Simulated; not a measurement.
# The GaP/InP superlattice along [001]: levels across the interface

Wanted: how the levels line up in the GaP/InP superlattice along [001]. Spin–orbit coupling is left out of the bands throughout.

Program: an electronic-structure code. Level of theory: DFT, LDA, plane-wave PAW, scalar-relativistic; PAW set soft_1. Results are calculated unless marked as measured.

### Step 1. Starting point

The cell holds 16 atoms: 4 Ga, 8 P and 4 In. Cell: a = 4.144 Å, b = 4.144 Å, c = 21.720 Å, α = 90.0°, β = 90.0°, γ = 90.0°. It derives from GaP and InP. How the cell was made: superlattice; lower half GaP; upper half InP; 8 atomic planes a side; in-plane lattice 5.861 Å as the cubic edge; in-plane lattice (Å): 5.861. The structure's axis is c.

Coordinates:

```cif
data_structure
_symmetry_space_group_name_H-M 'P 1'
_symmetry_Int_Tables_number 1
_cell_length_a 4.1444
_cell_length_b 4.1444
_cell_length_c 21.7199
_cell_angle_alpha 90.000
_cell_angle_beta 90.000
_cell_angle_gamma 90.000
_cell_volume 373.05
loop_
_atom_site_label
_atom_site_type_symbol
_atom_site_fract_x
_atom_site_fract_y
_atom_site_fract_z
_atom_site_occupancy
Ga1 Ga 0.00000 0.00000 0.00000 1
P2 P 0.50000 0.00000 0.05754 1
Ga3 Ga 0.50000 0.50000 0.11508 1
P4 P 0.00000 0.50000 0.17262 1
Ga5 Ga 0.00000 0.00000 0.23016 1
P6 P 0.50000 0.00000 0.28769 1
Ga7 Ga 0.50000 0.50000 0.34523 1
P8 P 0.00000 0.50000 0.40277 1
In9 In 0.00000 0.00000 0.46031 1
P10 P 0.50000 0.00000 0.52777 1
In11 In 0.50000 0.50000 0.59523 1
P12 P 0.00000 0.50000 0.66269 1
In13 In 0.00000 0.00000 0.73016 1
P14 P 0.50000 0.00000 0.79762 1
In15 In 0.50000 0.50000 0.86508 1
P16 P 0.00000 0.50000 0.93254 1
```

### Step 2. Relaxing the atoms

Atoms near a foreign or missing neighbour move off the ideal sites, so they are relaxed first.

File input.yaml:

```yaml
crystal:
  lattice:
    - [4.1443528445, 0.0, 0.0]
    - [0.0, 4.1443528445, 0.0]
    - [0.0, 0.0, 21.7199]
  atoms:
    - { symbol: Ga, position: [0.0, 0.0, 0.0] }
    - { symbol: P, position: [0.5, 0.0, 0.0575388238] }
    - { symbol: Ga, position: [0.5, 0.5, 0.1150776477] }
    - { symbol: P, position: [0.0, 0.5, 0.1726164715] }
    - { symbol: Ga, position: [0.0, 0.0, 0.2301552954] }
    - { symbol: P, position: [0.5, 0.0, 0.2876941192] }
    - { symbol: Ga, position: [0.5, 0.5, 0.3452329431] }
    - { symbol: P, position: [0.0, 0.5, 0.4027717669] }
    - { symbol: In, position: [0.0, 0.0, 0.4603105907] }
    - { symbol: P, position: [0.5, 0.0, 0.5277717669] }
    - { symbol: In, position: [0.5, 0.5, 0.5952329431] }
    - { symbol: P, position: [0.0, 0.5, 0.6626941192] }
    - { symbol: In, position: [0.0, 0.0, 0.7301552954] }
    - { symbol: P, position: [0.5, 0.0, 0.7976164715] }
    - { symbol: In, position: [0.5, 0.5, 0.8650776477] }
    - { symbol: P, position: [0.0, 0.5, 0.9325388238] }
kpoints:
  mp_grid: { grid: [6, 6, 2] }
scf:
  occupations: { method: fermi_dirac, width: 0.02 }
  n_extra_bands: 16
hamiltonian:
  xc: lda
  pseudopotentials: { kind: paw, paw: { folder: soft_1 }, xc_functional: pbe }
output:
  forces: true
relax:
  f_tol: 0.03
  max_steps: 40
  cell: { fix: [a, b, angles] }
```

On the command line:

```sh
$ dft run input.yaml --threads 4 --pin off --max-ram 11264MiB --backend cpu --events-out ev --progress --plain --runs-dir out
```

Numbers of over 12 decimals in the logs are rounded to 6 here.

The log of the run:

```text
scf.n_extra_bands = 16 over 72 filled bands (N_el = 144.0): the run solves 88 bands
Engine: dft, aarch64-unknown-linux-gnu
Pseudopotentials: kind: paw
Pseudopotential: Ga, paw, valence charge 13, recommended cutoff 420 eV (normal), soft_1/Ga.paw
Pseudopotential: P, paw, valence charge 5, recommended cutoff 420 eV (normal), soft_1/P.paw
Pseudopotential: In, paw, valence charge 13, recommended cutoff 420 eV (normal), soft_1/In.paw
Functional definition: SPW92
  exchange = slater_x
  correlation = pw_c
Crystal: 16 atoms, lattice volume = 373.054 Å³
Basis set: ecut = 420 eV, 7249 PW (Γ)
Bands: 88, of which v1, the nominal top of the filled ones, is band 72 counted from 1 (71 counted from 0)
Symmetry: 4 space group operations
Space group: Pmm2 (ITA 25), of the structure as read, at distance tolerance 7.2e-5 Å
k-points: 32 of 72
Non-local potential: Ga, projectors of the file, l = 0: 2, l = 1: 2, l = 2: 3, l = 3: 1
Non-local potential: P, projectors of the file, l = 0: 2, l = 1: 2, l = 2: 1
Non-local potential: In, projectors of the file, l = 0: 2, l = 1: 2, l = 2: 2, l = 3: 1
PAW form: soft (Blöchl's): semilocal exchange-correlation on the pseudo side does not see the compensation charge
PAW frozen core: Ga, regenerated for the run's functional, and the local potential with it (the file was generated under x = pbe(κ = 0.804, μ = 0.219515), c = pbe(β = 0.066725))
PAW frozen core: P, regenerated for the run's functional, and the local potential with it (the file was generated under x = pbe(κ = 0.804, μ = 0.219515), c = pbe(β = 0.066725))
PAW frozen core: In, regenerated for the run's functional, and the local potential with it (the file was generated under x = pbe(κ = 0.804, μ = 0.219515), c = pbe(β = 0.066725))
PAW one-centre angular grid: Ga, 590 points (default); XC on 64 Gauss nodes
PAW one-centre angular grid: P, 110 points (default); XC on 64 Gauss nodes
PAW one-centre angular grid: In, 590 points (default); XC on 64 Gauss nodes
Initial density: superposition of atomic densities (chi_scale 0.1, normalization cell, long waves kept (reshape's long-wave potential 0.64 eV rms))
Initial wavefunctions: pseudopotential atomic-orbital guess
Functional: x = slater, c = lda
SCF iter   1: F=—  HF=-42470.296375 eV  |F-HF|=—  |Δ(HF+E_count)|=         —  Δρ=3.62e-2  dr2=8.70e0  ethr=3.10e-3  ⟨swp⟩=8.6  Hψ=12497  notcnv=0  defer=26
preconditioner: auto → Resta (q_TF=auto, 2.328 Å⁻¹)  ε∞=4.1  [insulator: Δε(μ)=0.536 eV  Ē_g=13.138 eV  σ=0.020 eV  W_gap=1.00  n_scr=96 (ndim 8)  ℏωp=23.1 eV  f_vac=0.000  D(μ)=0.00/eV (n_scr^D=0)  ε∞_Penn≈4.1]
SCF iter   2: F=—  HF=-42468.769187 eV  |F-HF|=—  |Δ(HF+E_count)|=    1.53e0  Δρ=2.13e-2  dr2=2.29e0  ethr=3.10e-3  ⟨swp⟩=2.5  Hψ=4049  notcnv=0  defer=279
SCF iter   3: F=—  HF=-42468.320466 eV  |F-HF|=—  |Δ(HF+E_count)|=   4.49e-1  Δρ=4.44e-3  dr2=6.75e-2  ethr=1.59e-3  ⟨swp⟩=4.0  Hψ=5545  notcnv=0  defer=279
SCF iter   4: F=—  HF=-42468.269187 eV  |F-HF|=—  |Δ(HF+E_count)|=   5.13e-2  Δρ=2.04e-3  dr2=2.00e-2  ethr=4.69e-5  ⟨swp⟩=3.6  Hψ=5997  notcnv=0  defer=276
SCF iter   5: F=—  HF=-42468.264004 eV  |F-HF|=—  |Δ(HF+E_count)|=   5.18e-3  Δρ=6.20e-4  dr2=2.46e-3  ethr=1.39e-5  ⟨swp⟩=2.0  Hψ=5079  notcnv=0  defer=276
SCF iter   6: F=—  HF=-42468.264145 eV  |F-HF|=—  |Δ(HF+E_count)|=   1.41e-4  Δρ=2.28e-4  dr2=2.51e-4  ethr=1.71e-6  ⟨swp⟩=2.2  Hψ=4374  notcnv=0  defer=276
SCF iter   7: F=—  HF=-42468.264223 eV  |F-HF|=—  |Δ(HF+E_count)|=   7.82e-5  Δρ=3.18e-5  dr2=4.81e-6  ethr=1.74e-7  ⟨swp⟩=2.0  Hψ=4822  notcnv=0  defer=276
SCF iter   8: F=—  HF=-42468.264338 eV  |F-HF|=—  |Δ(HF+E_count)|=   1.15e-4  Δρ=1.81e-5  dr2=8.29e-7  ethr=3.34e-9  ⟨swp⟩=2.2  Hψ=4940  notcnv=0  defer=276
SCF iter   9: F=—  HF=-42468.264337 eV  |F-HF|=—  |Δ(HF+E_count)|=   6.07e-7  Δρ=6.41e-6  dr2=1.36e-7  ethr=5.76e-10  ⟨swp⟩=2.0  Hψ=4818  notcnv=0  defer=276
SCF iter  10: F=-42468.264337 eV  HF=-42468.264337 eV  |F-HF|=9.02e-10  |Δ(HF+E_count)|=   4.79e-8  Δρ=1.38e-6  dr2=9.59e-9  ethr=6.94e-11  ⟨swp⟩=4.8  Hψ=9926  notcnv=0
SCF 1 converged in 10 iterations: F = -42468.264337 eV  dr2 = 9.59e-9
  greatest PAW one-centre occupation: 0.995 electrons in one spin orbital (limit 2), on the Ga atom at site 0 (counted from 0), in its partial waves of l = 2
relax step   1: F+E_penalty+E_count = -42468.26433722 eV  Δ(F+E_penalty+E_count) = +0.000e0 eV  max|allowed force component| = 1.341e0 eV/Å  Δτ_max = 0.0000 Å  P = -3.607 GPa  Ω = 373.054 Å³  fix = [a, b, alpha, beta, gamma]  reactions: a -5.213, b -4.483 GPa  (10 SCF iters, dr2 threshold 1.00e-7 eV, accepted)
Crystal: 16 atoms, lattice volume = 367.171 Å³
Basis set: ecut = 420 eV, 7135 PW (Γ)
Initial density: handed on by an earlier stage of this run
Initial wavefunctions: those handed on with the density
iter 1 solved again at ethr=2.02e-4 eV; its pass at ethr=3.10e-3 eV (dr2=2.91e-1 eV) is discarded
SCF iter   1: F=—  HF=-42468.623369 eV  |F-HF|=—  |Δ(HF+E_count)|=         —  Δρ=1.28e-2  dr2=2.98e-1  ethr=2.02e-4  ⟨swp⟩=3.5  Hψ=15481  notcnv=0  defer=2
preconditioner: auto → Resta (q_TF=auto, 2.334 Å⁻¹)  ε∞=4.0  [insulator: Δε(μ)=0.400 eV  Ē_g=13.454 eV  σ=0.020 eV  W_gap=1.00  n_scr=94 (ndim 8)  ℏωp=23.3 eV  f_vac=0.007  D(μ)=0.00/eV (n_scr^D=0)  ε∞_Penn≈4.0]
SCF iter   2: F=—  HF=-42468.568885 eV  |F-HF|=—  |Δ(HF+E_count)|=   5.45e-2  Δρ=6.41e-3  dr2=7.42e-2  ethr=2.02e-4  ⟨swp⟩=3.2  Hψ=3474  notcnv=0  defer=10
SCF iter   3: F=—  HF=-42468.555999 eV  |F-HF|=—  |Δ(HF+E_count)|=   1.29e-2  Δρ=9.07e-4  dr2=2.91e-3  ethr=5.15e-5  ⟨swp⟩=3.8  Hψ=6117  notcnv=0  defer=15
SCF iter   4: F=—  HF=-42468.555501 eV  |F-HF|=—  |Δ(HF+E_count)|=   4.98e-4  Δρ=5.75e-4  dr2=7.74e-4  ethr=2.02e-6  ⟨swp⟩=2.3  Hψ=5627  notcnv=0  defer=21
SCF iter   5: F=—  HF=-42468.554921 eV  |F-HF|=—  |Δ(HF+E_count)|=   5.80e-4  Δρ=1.17e-4  dr2=5.04e-5  ethr=5.38e-7  ⟨swp⟩=2.0  Hψ=5140  notcnv=0  defer=23
SCF iter   6: F=—  HF=-42468.554926 eV  |F-HF|=—  |Δ(HF+E_count)|=   5.98e-6  Δρ=2.87e-5  dr2=4.61e-6  ethr=3.50e-8  ⟨swp⟩=2.0  Hψ=5023  notcnv=0  defer=23
SCF iter   7: F=-42468.554927 eV  HF=-42468.554927 eV  |F-HF|=5.03e-8  |Δ(HF+E_count)|=   2.71e-7  Δρ=8.66e-6  dr2=3.29e-7  ethr=1.11e-9  ⟨swp⟩=5.5  Hψ=10384  notcnv=0
SCF 2 converged in 7 iterations: F = -42468.554927 eV  dr2 = 3.29e-7
  greatest PAW one-centre occupation: 0.995 electrons in one spin orbital (limit 2), on the Ga atom at site 6 (counted from 0), in its partial waves of l = 2
relax step   2: F+E_penalty+E_count = -42468.55492670 eV  Δ(F+E_penalty+E_count) = -2.906e-1 eV  max|allowed force component| = 3.089e-1 eV/Å  Δτ_max = 0.1546 Å  P = -2.950 GPa  Ω = 367.171 Å³  energy of the carried Pulay correction = +6.518e-4 eV  fix = [a, b, alpha, beta, gamma]  reactions: a -4.564, b -4.464 GPa  (7 SCF iters, dr2 threshold 1.60e-6 eV, accepted)
Crystal: 16 atoms, lattice volume = 367.965 Å³
Basis set: ecut = 420 eV, 7143 PW (Γ)
iter 1 solved again at ethr=7.73e-6 eV; its pass at ethr=3.10e-3 eV (dr2=1.11e-2 eV) is discarded
SCF iter   1: F=—  HF=-42468.573755 eV  |F-HF|=—  |Δ(HF+E_count)|=         —  Δρ=2.71e-3  dr2=1.21e-2  ethr=7.73e-6  ⟨swp⟩=4.6  Hψ=13093  notcnv=0  defer=7
preconditioner: auto → Resta (q_TF=auto, 2.333 Å⁻¹)  ε∞=4.0  [insulator: Δε(μ)=0.407 eV  Ē_g=13.421 eV  σ=0.020 eV  W_gap=1.00  n_scr=94 (ndim 8)  ℏωp=23.2 eV  f_vac=0.008  D(μ)=0.00/eV (n_scr^D=0)  ε∞_Penn≈4.0]
SCF iter   2: F=—  HF=-42468.571500 eV  |F-HF|=—  |Δ(HF+E_count)|=   2.26e-3  Δρ=1.35e-3  dr2=3.00e-3  ethr=7.73e-6  ⟨swp⟩=2.3  Hψ=3538  notcnv=0  defer=1
SCF iter   3: F=—  HF=-42468.570999 eV  |F-HF|=—  |Δ(HF+E_count)|=   5.01e-4  Δρ=1.53e-4  dr2=1.12e-4  ethr=2.08e-6  ⟨swp⟩=2.1  Hψ=5481  notcnv=0
SCF iter   4: F=—  HF=-42468.571119 eV  |F-HF|=—  |Δ(HF+E_count)|=   1.21e-4  Δρ=9.92e-5  dr2=2.42e-5  ethr=7.78e-8  ⟨swp⟩=2.0  Hψ=5117  notcnv=0
SCF iter   5: F=—  HF=-42468.571094 eV  |F-HF|=—  |Δ(HF+E_count)|=   2.54e-5  Δρ=2.10e-5  dr2=1.86e-6  ethr=1.68e-8  ⟨swp⟩=2.0  Hψ=5107  notcnv=0
SCF iter   6: F=-42468.571094 eV  HF=-42468.571094 eV  |F-HF|=4.38e-8  |Δ(HF+E_count)|=   5.62e-8  Δρ=5.69e-6  dr2=1.77e-7  ethr=1.11e-9  ⟨swp⟩=5.2  Hψ=10634  notcnv=0
SCF 3 converged in 6 iterations: F = -42468.571094 eV  dr2 = 1.77e-7
relax step   3: F+E_penalty+E_count = -42468.57109411 eV  Δ(F+E_penalty+E_count) = -1.617e-2 eV  max|allowed force component| = 1.142e-2 eV/Å  Δτ_max = 0.0450 Å  P = -3.093 GPa  Ω = 367.965 Å³  energy of the carried Pulay correction = +5.632e-4 eV  fix = [a, b, alpha, beta, gamma]  reactions: a -4.640, b -4.637 GPa  (6 SCF iters, dr2 threshold 1.60e-6 eV, accepted)
Initial wavefunctions: pseudopotential atomic-orbital guess (no wavefunctions were taken with the density)
iter 1 solved again at ethr=1.01e-6 eV; its pass at ethr=3.10e-3 eV (dr2=1.46e-3 eV) is discarded
SCF iter   1: F=—  HF=-42468.570373 eV  |F-HF|=—  |Δ(HF+E_count)|=         —  Δρ=1.59e-5  dr2=3.77e-7  ethr=1.01e-6  ⟨swp⟩=4.1  Hψ=20725  notcnv=0
eigensolver tolerance schedule: the retry pair's looser diagonalisation over-reported the residual by 3855.41 of it (diagonalisation noise at an unbounded share of the residual, at the tolerance the schedule requests for it); recorded, not acted on — ethr = c·dr2/N_el stays at c = 1.0e-1
preconditioner: auto → Resta (q_TF=auto, 2.333 Å⁻¹)  ε∞=4.0  [insulator: Δε(μ)=0.410 eV  Ē_g=13.419 eV  σ=0.020 eV  W_gap=1.00  n_scr=94 (ndim 8)  ℏωp=23.2 eV  f_vac=0.008  D(μ)=0.00/eV (n_scr^D=0)  ε∞_Penn≈4.0]
SCF iter   2: F=—  HF=-42468.570556 eV  |F-HF|=—  |Δ(HF+E_count)|=   1.83e-4  Δρ=9.51e-6  dr2=1.36e-7  ethr=2.62e-10  ⟨swp⟩=4.0  Hψ=7707  notcnv=0
SCF iter   3: F=—  HF=-42468.570556 eV  |F-HF|=—  |Δ(HF+E_count)|=   1.41e-8  Δρ=1.44e-6  dr2=6.41e-9  ethr=9.41e-11  ⟨swp⟩=2.4  Hψ=5018  notcnv=0
SCF iter   4: F=—  HF=-42468.570556 eV  |F-HF|=—  |Δ(HF+E_count)|=   2.39e-9  Δρ=6.34e-7  dr2=1.65e-9  ethr=4.45e-12  ⟨swp⟩=2.0  Hψ=5112  notcnv=0
SCF iter   5: F=—  HF=-42468.570556 eV  |F-HF|=—  |Δ(HF+E_count)|=  1.67e-10  Δρ=3.06e-7  dr2=3.91e-10  ethr=1.14e-12  ⟨swp⟩=2.0  Hψ=5112  notcnv=0
SCF iter   6: F=-42468.570556 eV  HF=-42468.570556 eV  |F-HF|=1.46e-11  |Δ(HF+E_count)|=  1.46e-10  Δρ=7.88e-8  dr2=3.49e-11  ethr=1.00e-12  ⟨swp⟩=5.0  Hψ=10249  notcnv=0
SCF 4 converged in 6 iterations: F = -42468.570556 eV  dr2 = 3.49e-11
relax step   4: F+E_penalty+E_count = -42468.57055567 eV  Δ(F+E_penalty+E_count) = +5.384e-4 eV  max|allowed force component| = 1.148e-2 eV/Å  Δτ_max = 0.0000 Å  P = -3.094 GPa  Ω = 367.965 Å³  fix = [a, b, alpha, beta, gamma]  reactions: a -4.640, b -4.637 GPa  stress off target by 4.17e-3 GPa on what of the cell is left free  SCF on the basis re-selected at this cell (its energy is not comparable with the rows above)  (6 SCF iters)
basis re-selected at this cell: Δ(F+E_penalty+E_count) = +5.384e-4 eV, ΔP = -0.001 GPa vs the last step (what re-selecting the basis moved, of the pressure what is left beyond the Pulay correction that the steps carried, after the strain that the cell walked since its last selection, with what the two solves' SCF thresholds leave and, on support functions, any second-order correction that the steps lacked; it is no measure of the basis error at this ecutwfc). The dense FFT grid was sized anew with the basis: this SCF ran on 30×30×144 points, the steps before it on 30×30×150, so part of this shift can come from that change (see relax.cell in the input reference). [rest of the remark cut]
SCF converged after 6 iterations
Free energy (F): -42468.570556 eV
Harris-Foulkes:  -42468.570556 eV  (|F-HF|=1.46e-11)
Internal energy: -42468.570555 eV  (E = F + TS)
E sigma→0 (E₀):  -42468.570555 eV
Entropy (-TS):   -0.000001 eV (-0.000 meV/atom)
Fermi energy:    7.053884 eV
--- Per-component energies (eV) ---
  E_band       = -502.330309
  E_kinetic    = 1873.163505
  E_local      = -12742.772177  (includes V_loc(G=0)·N_el)
  E_nonlocal   = 1224.242672
  E_hartree    = 6520.588715
  E_xc         = -1394.188989
  E_vxc        = -1073.598735  (∫ρ·V_xc dr)
  E_paw        = -28175.857653  (= ΣΔE_a)
  E_vpaw       = -2824.542411  (= ΣTr[D̂ρ^β])
  E_aug_tail   = -0.000478  (compensation charges beyond the density's cutoff)
  E_ewald      = -9782.737026
  E_core_change = 8.990877  (= ΣΔE_core)
  E_smearing   = -0.000001  (= −TS)
  E_closure    = -0.000000  (closes the sum)
  Σ components = -42468.570556   (vs F -42468.570556, Δ=0.00e0)
--- Forces (eV/Å), atoms counted from 1 ---
  atom   1  Ga     0.00000000     0.00000000     0.00210612
  atom   2  P      0.00000000     0.00000000     0.01148064
  atom   3  Ga     0.00000000     0.00000000     0.00522378
  atom   4  P      0.00000000     0.00000000    -0.00333501
  atom   5  Ga     0.00000000     0.00000000     0.00189820
  atom   6  P      0.00000000     0.00000000     0.00319386
  atom   7  Ga     0.00000000     0.00000000     0.00450071
  atom   8  P      0.00000000     0.00000000    -0.00600107
  atom   9  In     0.00000000     0.00000000     0.00179777
  atom  10  P      0.00000000     0.00000000    -0.00030311
  atom  11  In     0.00000000     0.00000000     0.00663335
  atom  12  P      0.00000000     0.00000000    -0.00837159
  atom  13  In     0.00000000     0.00000000    -0.00941202
  atom  14  P      0.00000000     0.00000000    -0.00137642
  atom  15  In     0.00000000     0.00000000    -0.00826321
  atom  16  P      0.00000000     0.00000000     0.00023638
  max |Σ_I F_I| component: 8.38e-6 eV/Å
--- Stress (GPa, compression-positive) ---
       -4.640244       0.000000       0.000000
        0.000000      -4.637290       0.000000
        0.000000       0.000000      -0.004171
  P = ⅓ Tr σ = -3.0939 GPa (-30.939 kbar)
--- Relaxed structure (3 steps of the walk, 3 accepted, 1 SCFs on fresh bases) ---
  F+E_penalty+E_count = -42468.57055567 eV   max|allowed force component| = 1.148e-2 eV/Å   (the final SCF, on the basis selected at the relaxed cell)
  cell:  # Å, volume = 367.9651 Å³
    - [4.1443528445, 0.0, 0.0]
    - [0.0, 4.1443528445, 0.0]
    - [0.0, 0.0, 21.423635]
  atoms:
    - { symbol: Ga, position: [0.0, 0.0, -0.00504513] }
    - { symbol: P, position: [0.5, 0.0, 0.052422] }
    - { symbol: Ga, position: [0.5, 0.5, 0.109921] }
    - { symbol: P, position: [0.0, 0.5, 0.167516] }
    - { symbol: Ga, position: [0.0, 0.0, 0.225077] }
    - { symbol: P, position: [0.5, 0.0, 0.282593] }
    - { symbol: Ga, position: [0.5, 0.5, 0.340199] }
    - { symbol: P, position: [0.0, 0.5, 0.397349] }
    - { symbol: In, position: [0.0, 0.0, 0.465235] }
    - { symbol: P, position: [0.5, 0.0, 0.532737] }
    - { symbol: In, position: [0.5, 0.5, 0.600260] }
    - { symbol: P, position: [0.0, 0.5, 0.667841] }
    - { symbol: In, position: [0.0, 0.0, 0.735355] }
    - { symbol: P, position: [0.5, 0.0, 0.802807] }
    - { symbol: In, position: [0.5, 0.5, 0.870227] }
    - { symbol: P, position: [0.0, 0.5, 0.937990] }
```

The job ended after 92 s (4 threads of Arm Neoverse V2, shared host; peak memory 1.3 GiB; 6 min of CPU time).

Step by step:

| step | energy less that of the first step (eV) | largest force component (eV/Å) | pressure (GPa) | volume (Å³) |
| --- | --- | --- | --- | --- |
| 1 | 0.0000 | 1.3411 | -3.61 | 373.05 |
| 2 | -0.2906 | 0.3089 | -2.95 | 367.17 |
| 3 | -0.3068 | 0.0114 | -3.09 | 367.97 |
| 4* | -0.3062 | 0.0115 | -3.09 | 367.97 |

Relaxation steps marked * repeat the geometry before them on a plane-wave basis chosen anew for their cell, so energy and pressure can jump there.

Forces are held to the 4 operations that the run works with; a distortion that breaks them can't arise in this run.

| cell as run | before | after | change |
| --- | --- | --- | --- |
| a (Å) | 4.144 | 4.144 | +0.0 % |
| b (Å) | 4.144 | 4.144 | +0.0 % |
| c (Å) | 21.720 | 21.424 | -1.4 % |
| volume (Å³/atom) | 23.32 | 23.00 | -1.4 % |

The atoms that moved most (Å, as changes of fractional coordinates times the final cell):

| atom | dx | dy | dz | length |
| --- | --- | --- | --- | --- |
| P16 | 0.000 | 0.000 | 0.117 | 0.117 |
| P8 | 0.000 | 0.000 | -0.116 | 0.116 |
| In13 | 0.000 | 0.000 | 0.111 | 0.111 |
| P14 | 0.000 | 0.000 | 0.111 | 0.111 |
| Ga3 | 0.000 | 0.000 | -0.110 | 0.110 |
| In15 | 0.000 | 0.000 | 0.110 | 0.110 |
| P12 | 0.000 | 0.000 | 0.110 | 0.110 |
| P2 | 0.000 | 0.000 | -0.110 | 0.110 |

This step gave:

| Property | Result |
| --- | --- |
| free energy | -42468.5706 eV |
| Fermi energy | 7.054 eV |
| gap by band count | 0.4103 eV |
| symmetry operations | 4 |
| pressure | -3.094 GPa |

The relaxation ends with a largest force component of 0.011 eV/Å.

[end of part 1 of 4]

[Logs are printed without paths, hosts, clocks, repeated set-up lines and the standing remarks that a program may print on its own settings, such as how far it seeks lower states.]

[Hosts, paths, dates, database ids (printed as entryN), source tags and the programs' standing remarks are cut or masked in the printed files.]

[Maps of the electrostatic potential energy from the program leave out the sawtooth potential of an applied field or a dipole correction, so their vacuum need not be flat; work functions include it.]
